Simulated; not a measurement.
# I-4 (COD entry) Al2CdS4, size series (168 atoms): cost and accuracy of settings, part 2 of 3

One fixed geometry of I-4 (COD entry) Al2CdS4, size series (168 atoms) is solved on a ladder of settings. A setting counts as converged where the r.m.s. difference of forces stays under 1 % of the r.m.s. force.

Kohn-Sham DFT, PBE, PAW (set soft_2), plane waves.

The cell: 48 Al, 24 Cd and 96 S. The Brillouin zone is sampled at Γ only, in a cell whose shortest periodic width is 11 Å.

So far. Step 5 (Cutoff 350 eV): Forces differ from the reference by 1.3 meV/Å r.m.s., 0.11 % of their size, well within a tolerance of 1 %; the energy by +3.2 meV/atom and the pressure by +0.02 GPa.

## Step 6: Dispersion D3(BJ)

Semilocal functionals miss long-range dispersion, so a term for it is added. Such a term doesn't depend on the density, so the levels stay.

This step: Kohn-Sham DFT, PBE+D3(BJ), PAW (set soft_2), plane waves.

input.yaml reads:

```yaml
crystal:
  lattice:
    - [11.128, 0.0, 0.0]
    - [0.0, 11.128, 0.0]
    - [0.0, 0.0, 30.96]
  atoms:
    [... the 168 atom lines of step 2 ...]
kpoints:
  mp_grid: { grid: [1, 1, 1] }
hamiltonian:
  xc: pbe
  dispersion: d3bj
scf:
  occupations: { method: gaussian, width: 0.05 }
output:
  forces: true
  stress: true
  populations: true
  dos:
    method: { smearing: { sigma: 0.15 } }
    de: 0.1
    projected: { site_lists: { Al: [Al], Cd: [Cd], S: [S] } }
  eigenvalues: true
```

Started as:

```bash
$ dft run input.yaml --threads 8 --pin off --max-ram 15872MiB --backend cpu --events-out ev --progress --plain --runs-dir out
```

Numbers of over 12 decimals in the logs are rounded to 6 here.

The program printed:

```text
[...]
Crystal: 168 atoms, lattice volume = 3833.851 Å³
Basis set: ecut = 420 eV, 74939 PW (Γ), exchange–correlation on 150×150×432 points (8 copies of the dense FFT grid, shifted against one another)
Bands: 768, of which v1, the nominal top of the filled ones, is band 600 counted from 1 (599 counted from 0)
Symmetry: 1 space group operations
[...]
k-points: 1
[...]
SCF iter   1: F=—  HF=-310689.393662 eV  |F-HF|=—  |Δ(HF+E_count)|=         —  Δρ=8.71e-4  dr2=1.40e-1  ethr=1.77e-3  ⟨swp⟩=6.0  Hψ=3098  notcnv=0  defer=108
[...]
SCF iter   8: F=—  HF=-310689.432355 eV  |F-HF|=—  |Δ(HF+E_count)|=   2.88e-7  Δρ=3.53e-6  dr2=3.67e-7  ethr=1.53e-10  ⟨swp⟩=2.0  Hψ=1205  notcnv=0  defer=118
SCF iter   9: F=-310689.432355 eV  HF=-310689.432355 eV  |F-HF|=5.41e-9  |Δ(HF+E_count)|=   5.97e-8  Δρ=6.22e-7  dr2=1.49e-8  ethr=8.33e-12  ⟨swp⟩=13.0  Hψ=4364  notcnv=0
SCF 1 converged in 9 iterations: F = -310689.432355 eV  dr2 = 1.49e-8
[...]
SCF converged after 9 iterations
Free energy (F): -310689.432355 eV
[...]
Internal energy: -310689.432355 eV  (E = F + TS)
E sigma→0 (E₀):  -310689.432355 eV
Fermi energy:    5.938365 eV
[...]
Σ components = -310689.432355   (vs F -310689.432355, Δ=0.00e0)
--- Forces (eV/Å), atoms counted from 1 ---
  atom   1  Al    -0.96966032    -0.65516989    -0.83056742
  atom   2  Al    -0.41553018    -0.08238314    -0.77331415
  atom   3  Al    -1.31004847     1.10149549     1.88628562
  atom   4  Al    -0.38252019     0.18017836     0.00105179
[...]
atom 168  S     -0.25780119    -1.47058448    -2.46527669
  max |Σ_I F_I| component: 2.31e-5 eV/Å
--- Stress (GPa, compression-positive) ---
       -1.340640       0.065144      -0.206923
        0.065146      -1.215943       0.628831
       -0.206921       0.628834      -0.237555
  P = ⅓ Tr σ = -0.9314 GPa (-9.314 kbar)
--- Band table (eV) ---
[...]
--- Löwdin populations: 168 sites ---
  site symbol       q [e]
     0     Al      2.4488
     1     Al      2.4563
     2     Al      2.4013
[...]
167      S      6.5260
  spilling = 0.008739 (of n_electrons = 1200.000000)
```

Wall time 89 s (8 threads of Arm Neoverse V1, shared host); peak memory 6.5 GiB.

Forces differ from the reference by 5.6 meV/Å r.m.s., 0.48 % of their size; the pressure by -2.2 GPa.

## Step 7: Functional PBEsol

PBEsol restores the gradient expansion of exchange for slowly varying densities and usually gives shorter bonds in solids than PBE.

This step: Kohn-Sham DFT, PBEsol, PAW (set soft_2), plane waves.

input.yaml, the sections that differ from step 6:

```yaml
hamiltonian:
  xc: pbesol
output:
  forces: true
  stress: true
  populations: intrinsic
  dos:
    method: { smearing: { sigma: 0.08 } }
    de: 0.1
    projected: { site_lists: { Al: [Al], Cd: [Cd], S: [S] } }
  eigenvalues: true
# crystal, kpoints, scf: as in step 6
```

The program printed:

```text
[...]
Crystal: 168 atoms, lattice volume = 3833.851 Å³
Basis set: ecut = 420 eV, 74939 PW (Γ), exchange–correlation on 150×150×432 points (8 copies of the dense FFT grid, shifted against one another)
Bands: 768, of which v1, the nominal top of the filled ones, is band 600 counted from 1 (599 counted from 0)
Symmetry: 1 space group operations
[...]
k-points: 1
[...]
SCF iter   1: F=—  HF=-306683.221533 eV  |F-HF|=—  |Δ(HF+E_count)|=         —  Δρ=3.77e-3  dr2=8.83e-1  ethr=1.77e-3  ⟨swp⟩=6.0  Hψ=3039  notcnv=0  defer=78
[...]
SCF iter   8: F=—  HF=-306683.038927 eV  |F-HF|=—  |Δ(HF+E_count)|=   6.28e-7  Δρ=6.14e-6  dr2=1.22e-6  ethr=4.22e-10  ⟨swp⟩=2.0  Hψ=1209  notcnv=0  defer=159
SCF iter   9: F=-306683.038927 eV  HF=-306683.038927 eV  |F-HF|=2.35e-8  |Δ(HF+E_count)|=   9.13e-8  Δρ=1.26e-6  dr2=6.67e-8  ethr=8.33e-12  ⟨swp⟩=12.0  Hψ=4739  notcnv=0
SCF 1 converged in 9 iterations: F = -306683.038927 eV  dr2 = 6.67e-8
[...]
SCF converged after 9 iterations
Free energy (F): -306683.038927 eV
[...]
Internal energy: -306683.038927 eV  (E = F + TS)
E sigma→0 (E₀):  -306683.038927 eV
Fermi energy:    5.796553 eV
[...]
Σ components = -306683.038927   (vs F -306683.038927, Δ=0.00e0)
--- Forces (eV/Å), atoms counted from 1 ---
  atom   1  Al    -0.95653989    -0.64944262    -0.81778400
  atom   2  Al    -0.40967693    -0.08137125    -0.75999503
  atom   3  Al    -1.29318495     1.08595830     1.86283396
  atom   4  Al    -0.38031376     0.17315831     0.00106385
[...]
atom 168  S     -0.37009767    -1.35720339    -2.32094972
  max |Σ_I F_I| component: 1.13e-5 eV/Å
--- Stress (GPa, compression-positive) ---
       -1.479488       0.053017      -0.205084
        0.053018      -1.357510       0.606521
       -0.205083       0.606523      -0.335680
  P = ⅓ Tr σ = -1.0576 GPa (-10.576 kbar)
--- Band table (eV) ---
[...]
--- intrinsic populations: 168 sites ---
  site symbol       q [e]
     0     Al      2.4953
     1     Al      2.5019
     2     Al      2.4491
[...]
167      S      6.6013
  spilling = -0.000000 (of n_electrons = 1200.000000)
```

Wall time 91 s (8 threads); peak memory 6.5 GiB; 12 min of CPU time.

Forces differ from the reference by 81 meV/Å r.m.s., 6.9 % of their size; the pressure by -2.3 GPa and the gap by -0.089 eV.

## Step 8: With basis.ecutwfc = "14.7 Ry" and scf.algorithm = "density_mixing"

Changed here: basis.ecutwfc = "14.7 Ry" and scf.algorithm = "density_mixing".

This step: Kohn-Sham DFT, PBE, PAW (set soft_2), plane waves.

input.yaml, the sections that differ from step 7:

```yaml
hamiltonian:
  xc: pbe
scf:
  occupations: { method: gaussian, width: 0.05 }
  algorithm: density_mixing
output:
  forces: true
  stress: true
  populations: true
  dos:
    method: { smearing: { sigma: 0.1 } }
    de: 0.1
    projected: { site_lists: { Al: [Al], Cd: [Cd], S: [S] } }
  eigenvalues: true
basis:
  ecutwfc: "14.7 Ry"
# crystal, kpoints: as in step 7
```

The program printed:

```text
[...]
Crystal: 168 atoms, lattice volume = 3833.851 Å³
Basis set: ecut = 200.003689 eV, 24603 PW (Γ), exchange–correlation on 108×108×288 points (8 copies of the dense FFT grid, shifted against one another)
Bands: 768, of which v1, the nominal top of the filled ones, is band 600 counted from 1 (599 counted from 0)
Symmetry: 1 space group operations
[...]
k-points: 1
[...]
SCF iter   1: F=—  HF=-310330.537898 eV  |F-HF|=—  |Δ(HF+E_count)|=         —  Δρ=6.06e-2  dr2=6.74e1  ethr=1.77e-3  ⟨swp⟩=6.0  Hψ=3007  notcnv=0  defer=66
[...]
SCF iter  10: F=-310295.981738 eV  HF=-310295.981738 eV  |F-HF|=4.31e-9  |Δ(HF+E_count)|=   2.81e-7  Δρ=9.03e-7  dr2=3.72e-8  ethr=8.33e-12  ⟨swp⟩=11.0  Hψ=4395  notcnv=0
SCF 1 converged in 10 iterations: F = -310295.981738 eV  dr2 = 3.72e-8
[...]
SCF converged after 10 iterations
Free energy (F): -310295.981738 eV
[...]
Internal energy: -310295.981738 eV  (E = F + TS)
E sigma→0 (E₀):  -310295.981738 eV
Fermi energy:    5.966551 eV
[...]
--- Forces (eV/Å), atoms counted from 1 ---
  atom   1  Al    -1.07725608    -0.78188991    -0.91775582
  atom   2  Al    -0.45041201    -0.10686186    -0.85964358
  atom   3  Al    -1.43157784     1.23804477     2.04813699
  atom   4  Al    -0.42745610     0.16763195    -0.01660053
  atom   5  Cd     1.08107070    -0.70359735     1.06027361
  atom   6  Cd    -1.11841545    -0.30674332    -0.95008078
  atom   7  S     -2.23118606    -0.70182195     0.78000002
  atom   8  S      1.18642665     0.02044304     1.12244004
  atom   9  S     -0.63382376     0.70952955     0.13521178
  atom  10  S      1.84062103    -1.93235512    -0.53037522
  atom  11  S     -0.40971881     0.13135866     0.69758065
  atom  12  S      2.53131919     0.84902117     1.96765944
  atom  13  S     -0.62066761     0.86933858    -0.86287678
  atom  14  S      0.74010990    -0.22213721     0.57594168
[...]
atom 167  S      0.05692458     0.05258437    -0.74336963
  atom 168  S     -0.40643563    -1.34285159    -2.57901214
  max |Σ_I F_I| component: 3.71e-4 eV/Å
--- Stress (GPa, compression-positive) ---
        0.878226       0.032658      -0.205604
        0.032660       0.995164       0.670792
       -0.205602       0.670795       1.944524
  P = ⅓ Tr σ = 1.2726 GPa (12.726 kbar)
--- Band table (eV) ---
[...]
--- Löwdin populations: 168 sites ---
  site symbol       q [e]
     0     Al      2.4305
     1     Al      2.4374
     2     Al      2.3833
[...]
167      S      6.5345
  spilling = 0.008916 (of n_electrons = 1200.000000)
```

Run time: 45 s. Hardware: 8 threads; peak memory 2.6 GiB; 5.7 min of CPU time.

Forces differ from the reference by 82 meV/Å r.m.s., 7.0 % of their size, far over a tolerance of 1 %; the energy by +2066 meV/atom and the pressure by +0.038 GPa.

## Step 9: The ladder side by side

Each row is set against the plane-wave reference (Kohn-Sham DFT, PBE, PAW (set soft_2), plane waves; r.m.s. force component 1.17 eV/Å). Energies are set beside the reference only for runs with its functional, potentials and electron count. The program adds a Pulay correction for the finite basis to its stress, so pressure follows the cutoff otherwise than in a code without one. Times are for 8 threads of Arm Neoverse V1, shared host. The reference's time includes grids, which some other runs skip.

| run | Δ force, r.m.s. (meV/Å) | share of r.m.s. force (%) | Δ energy (meV/atom) | Δ pressure (GPa) | Δ gap (eV) | cycles | time | host memory (GiB) |
| --- | --- | --- | --- | --- | --- | --- | --- | --- |
| reference | - | - | - | - | - | 9 | 93 s | 6.5 |
| support functions medium | 0.306 | 0.0261 | -0.682 | 0.002 | -2.0e-4 | 13 | 2.7 min | 5.7 |
| cutoff 500 eV | 0.07 | 0.006 | -0.520 | -0.0011 | 1.0e-4 | 9 | 2 min | 8.5 |
| cutoff 350 eV | 1.33 | 0.114 | 3.22 | 0.02 | -7.0e-4 | 9 | 69 s | 5.3 |
| dispersion D3(BJ) | 5.64 | 0.481 | - | -2.17 | 0 | 9 | 89 s | 6.5 |
| functional PBEsol | 80.8 | 6.89 | - | -2.29 | -0.0895 | 9 | 91 s | 6.5 |
| basis.ecutwfc = "14.7 Ry" and scf.algorithm = "density_mixing" | 81.9 | 6.99 | 2066 | 0.0376 | -0.0025 | 10 | 45 s | 2.6 |

## Step 10: What the reference run shows

With the settings judged, the reference run is read for its physics.

Length of the force by element:

| element | coordination | atoms | mean length of the force (eV/Å) | spread | least | most |
| --- | --- | --- | --- | --- | --- | --- |
| Al | all | 48 | 1.52 | 0.838 | 0.416 | 4.56 |
| Cd | all | 24 | 1.35 | 0.442 | 0.577 | 2.44 |
| S | all | 96 | 2.11 | 0.876 | 0.720 | 4.68 |

Löwdin charges by element (they lack the spilled electrons, 0.062 e an atom on average):

| element | coordination | atoms | mean charge (e) | spread | least | most |
| --- | --- | --- | --- | --- | --- | --- |
| Al | all | 48 | 0.571 | 0.0225 | 0.526 | 0.611 |
| Cd | all | 24 | 1.35 | 0.0137 | 1.33 | 1.39 |
| S | all | 96 | -0.513 | 0.0251 | -0.603 | -0.461 |

States in the cell by windows of 1 eV, zero at the Fermi level; the larger projections on atomic orbitals stand beside the total:

| from (eV) | to (eV) | total | S p | Cd d | Al p | Al s |
| --- | --- | --- | --- | --- | --- | --- |
| -10 | -9 | 51.1 | 3.7 | 45.0 | 0.7 | 0.8 |
| -9 | -8 | 188.9 | 8.9 | 173.1 | 2.0 | 1.1 |
| -8 | -7 | 0.0 | 0.0 | 0.0 | 0.0 | 0.0 |
| -7 | -6 | 56.7 | 33.0 | 1.6 | 3.1 | 14.5 |
| -6 | -5 | 60.8 | 36.8 | 1.8 | 4.1 | 8.2 |
| -5 | -4 | 100.9 | 72.4 | 2.1 | 16.3 | 2.6 |
| -4 | -3 | 122.2 | 97.5 | 2.3 | 15.2 | 1.5 |
| -3 | -2 | 146.2 | 127.3 | 3.6 | 8.2 | 0.8 |
| -2 | -1 | 88.6 | 80.5 | 2.1 | 2.3 | 0.4 |
| -1 | 0 | 0.6 | 0.5 | 0.0 | 0.0 | 0.0 |
| 0 | 1 | 1.4 | 0.2 | 0.0 | 0.0 | 0.5 |
| 1 | 2 | 20.8 | 3.5 | 0.1 | 6.2 | 4.2 |
| 2 | 3 | 81.2 | 17.3 | 0.2 | 21.5 | 18.5 |
| 3 | 4 | 103.0 | 21.1 | 0.2 | 35.2 | 14.0 |

The curve was stored every 0.100 eV, coarse against its broadening of 0.08 eV, so these counts are rough.

Between -26 and -10 eV lie 192 more states.

The stored curve holds about 1008 of the 1200 electrons; the rest, give or take the few that broadening carries across the Fermi level, lie in deeper levels below its range.

The levels nearest the highest filled one (over half full), pooled over k-points and spins:

| level less the highest filled one (eV) | occupation |
| --- | --- |
| -0.265 | 2 |
| -0.237 | 2 |
| -0.159 | 2 |
| -0.0855 | 2 |
| -0.0274 | 2 |
| 0 | 2 |
| 2.02 | 0 |
| 2.44 | 0 |
| 2.57 | 0 |
| 2.64 | 0 |
| 2.64 | 0 |
| 2.79 | 0 |

Electrostatic potential energy in the ac plane at fractional y = 0.252, with atoms of Al and Cd within 0.2 Å of it. With pseudopotentials it is smooth inside the atoms' cores, unlike the true potential.

Ten even steps from '_' (-15 eV) to '@' (11 eV), each cell a mean:
```
@@@@@@%%##++::....::++%%%%@@@@@@@@@@@@%%##--......--##%%@@@@@@
@@@@@@@@@@@@@@@@@@@@@@@@@@@@@@@@@@@@@@@@@@@@@@@@@@@@@@@@@@@@@@
@@@@@@@@@@@@@@@@@@@@@@@@@@@@@@@@@@@@@@@@@@@@@@@@@@@@@@@@@@@@@@
@@@@@@@@%%##==--==--==##%%@@@@@@@@@@@@%%##==------==##%%@@@@@@
%%@@@@@@%%##==------==##%%%%%%%%%%@@%%%%**----------**%%%%%%%%
--::==##%%%%@@@@%%%%%%%%**--::--::==**%%%%%%%%%%%%%%%%##++----
====++##%%%%%%%%%%%%%%%%**==------==##%%%%%%%%%%%%%%%%##**==--
@@@@@@%%%%++..____..--##%%%%@@@@@@@@@@%%##==..__..::++##%%@@@@
@@@@@@%%%%**--::::::++##%%@@@@@@@@@@@@%%##==::....::**%%@@@@@@
@@@@@@@@@@@@@@@@@@@@@@@@@@@@@@@@@@@@@@@@@@@@@@@@@@@@@@@@@@@@@@
@@@@@@@@@@@@@@%%%%%%@@@@@@@@@@@@@@@@@@@@@@@@%%%%@@@@@@@@@@@@@@
@@@@@@@@%%**------::==##%%@@@@@@@@@@%%%%**--------==##%%@@@@@@
%%%%%%%%%%**==------++##%%%%%%%%%%%%%%%%**==------++##%%%%@@%%
--::==##%%%%@@@@@@@@%%%%##++::::--::==##%%%%%%@@@@%%%%##++----
----++##%%%%%%%%%%%%%%%%%%##========**##%%%%%%%%%%%%%%%%**==--
@@@@@@%%%%==..______--##%%@@@@@@@@@@%%%%**::______::**%%%%@@@@
@@@@@@@@%%**==::::--++%%%%@@@@@@@@@@@@%%##==::::::==##%%@@@@@@
@@@@@@@@@@@@@@@@@@@@@@@@@@@@@@@@@@@@@@@@@@@@@@@@@@@@@@@@@@@@@@
@@@@@@@@@@@@@@@@@@@@@@@@@@@@@@@@@@@@@@@@@@@@%%%%%%@@@@@@@@@@@@
@@@@@@%%##++--------**%%%%@@@@@@@@@@@@%%**----------**%%@@@@@@
%%@@@@%%##++--------**%%%%@@@@@@@@@@@@%%##++======++##%%@@@@@@
------**%%%%@@@@@@@@%%%%##==------==##%%@@@@@@@@@@@@@@%%##----
====++##%%@@@@%%%%%%%%%%##==------==**%%%%@@@@@@@@@@@@%%##++==
@@@@@@@@%%==..____..==##%%@@@@@@@@@@@@%%**--......--##%%@@@@@@
```
Columns run along a (11.1 Å; values clipped at the 3rd and 97th percentile), rows up along c (31.0 Å). Atoms in or near the plane, at fractional coordinates: Al at (0.01, 0.08), Al at (0.25, 0.16), Cd at (0.25, 0.00), Al at (0.00, 0.42), Al at (0.26, 0.50), Cd at (0.25, 0.34), Al at (0.00, 0.75), Al at (0.26, 0.83), Cd at (0.26, 0.67), Al at (0.49, 0.08), Al at (0.75, 0.17), Cd at (0.75, 0.00), Al at (0.51, 0.42), Al at (0.74, 0.50) and more.

Valence density in the ac plane at fractional y = 0.252, with atoms of Al and Cd within 0.2 Å of it. It is the smooth field of the valence electrons, not physical close to the nuclei.

Values in units of 1e0 e/Å³, 13 rows by 16 columns, each cell a mean:
```
0.0 0.1 0.2 1.9 2.8 0.3 0.1 0.0 0.0 0.1 0.2 2.1 3.1 0.4 0.1 0.0
0.0 0.1 0.1 0.1 0.1 0.1 0.1 0.0 0.0 0.1 0.1 0.1 0.1 0.1 0.1 0.0
0.1 0.1 0.1 0.1 0.1 0.2 0.1 0.1 0.1 0.1 0.1 0.1 0.1 0.2 0.1 0.1
0.1 0.2 0.1 0.2 0.3 0.1 0.2 0.1 0.1 0.1 0.1 0.1 0.2 0.2 0.2 0.1
0.0 0.1 0.2 3.3 7.2 1.0 0.1 0.0 0.0 0.1 0.2 3.1 7.4 1.1 0.1 0.0
0.0 0.1 0.1 0.1 0.1 0.1 0.1 0.0 0.0 0.1 0.1 0.1 0.1 0.1 0.1 0.0
0.0 0.1 0.1 0.1 0.1 0.2 0.1 0.0 0.0 0.1 0.2 0.1 0.1 0.2 0.1 0.0
0.1 0.2 0.1 0.1 0.1 0.1 0.2 0.1 0.1 0.2 0.1 0.1 0.1 0.1 0.2 0.2
0.0 0.1 0.2 3.9 7.2 0.9 0.1 0.0 0.0 0.1 0.3 4.5 6.2 0.6 0.1 0.1
0.0 0.0 0.1 0.1 0.1 0.1 0.1 0.0 0.0 0.1 0.1 0.1 0.1 0.1 0.1 0.0
0.0 0.1 0.2 0.1 0.1 0.2 0.1 0.0 0.0 0.1 0.1 0.1 0.1 0.1 0.1 0.0
0.1 0.2 0.2 0.1 0.1 0.1 0.2 0.1 0.1 0.1 0.1 0.1 0.1 0.1 0.1 0.1
0.1 0.1 0.2 2.7 3.9 0.4 0.1 0.1 0.1 0.1 0.2 2.5 3.6 0.4 0.1 0.1
```
Columns run along a (11.1 Å), rows up along c (31.0 Å). Atoms in or near the plane, at fractional coordinates: Al at (0.01, 0.08), Al at (0.25, 0.16), Cd at (0.25, 0.00), Al at (0.00, 0.42), Al at (0.26, 0.50), Cd at (0.25, 0.34), Al at (0.00, 0.75), Al at (0.26, 0.83), Cd at (0.26, 0.67), Al at (0.49, 0.08), Al at (0.75, 0.17), Cd at (0.75, 0.00), Al at (0.51, 0.42), Al at (0.74, 0.50) and more.

Mean Löwdin charges: Al +0.57, Cd +1.35, S -0.51 e (they miss 0.87 % of the electrons, so they add up to more than the cell's charge). The largest share in the top eV of filled states is S p (93 % of the projected weight), and in the lowest eV of empty states Al p (32 % of the projected weight).

(Part 2 of 3 ends here.)

[Logs are printed without paths, hosts, clocks, repeated set-up lines and the standing remarks that a program may print on its own settings, such as how far it seeks lower states.]

[Hosts, paths, dates, database ids (printed as entryN), source tags and the programs' standing remarks are cut or masked in the printed files.]
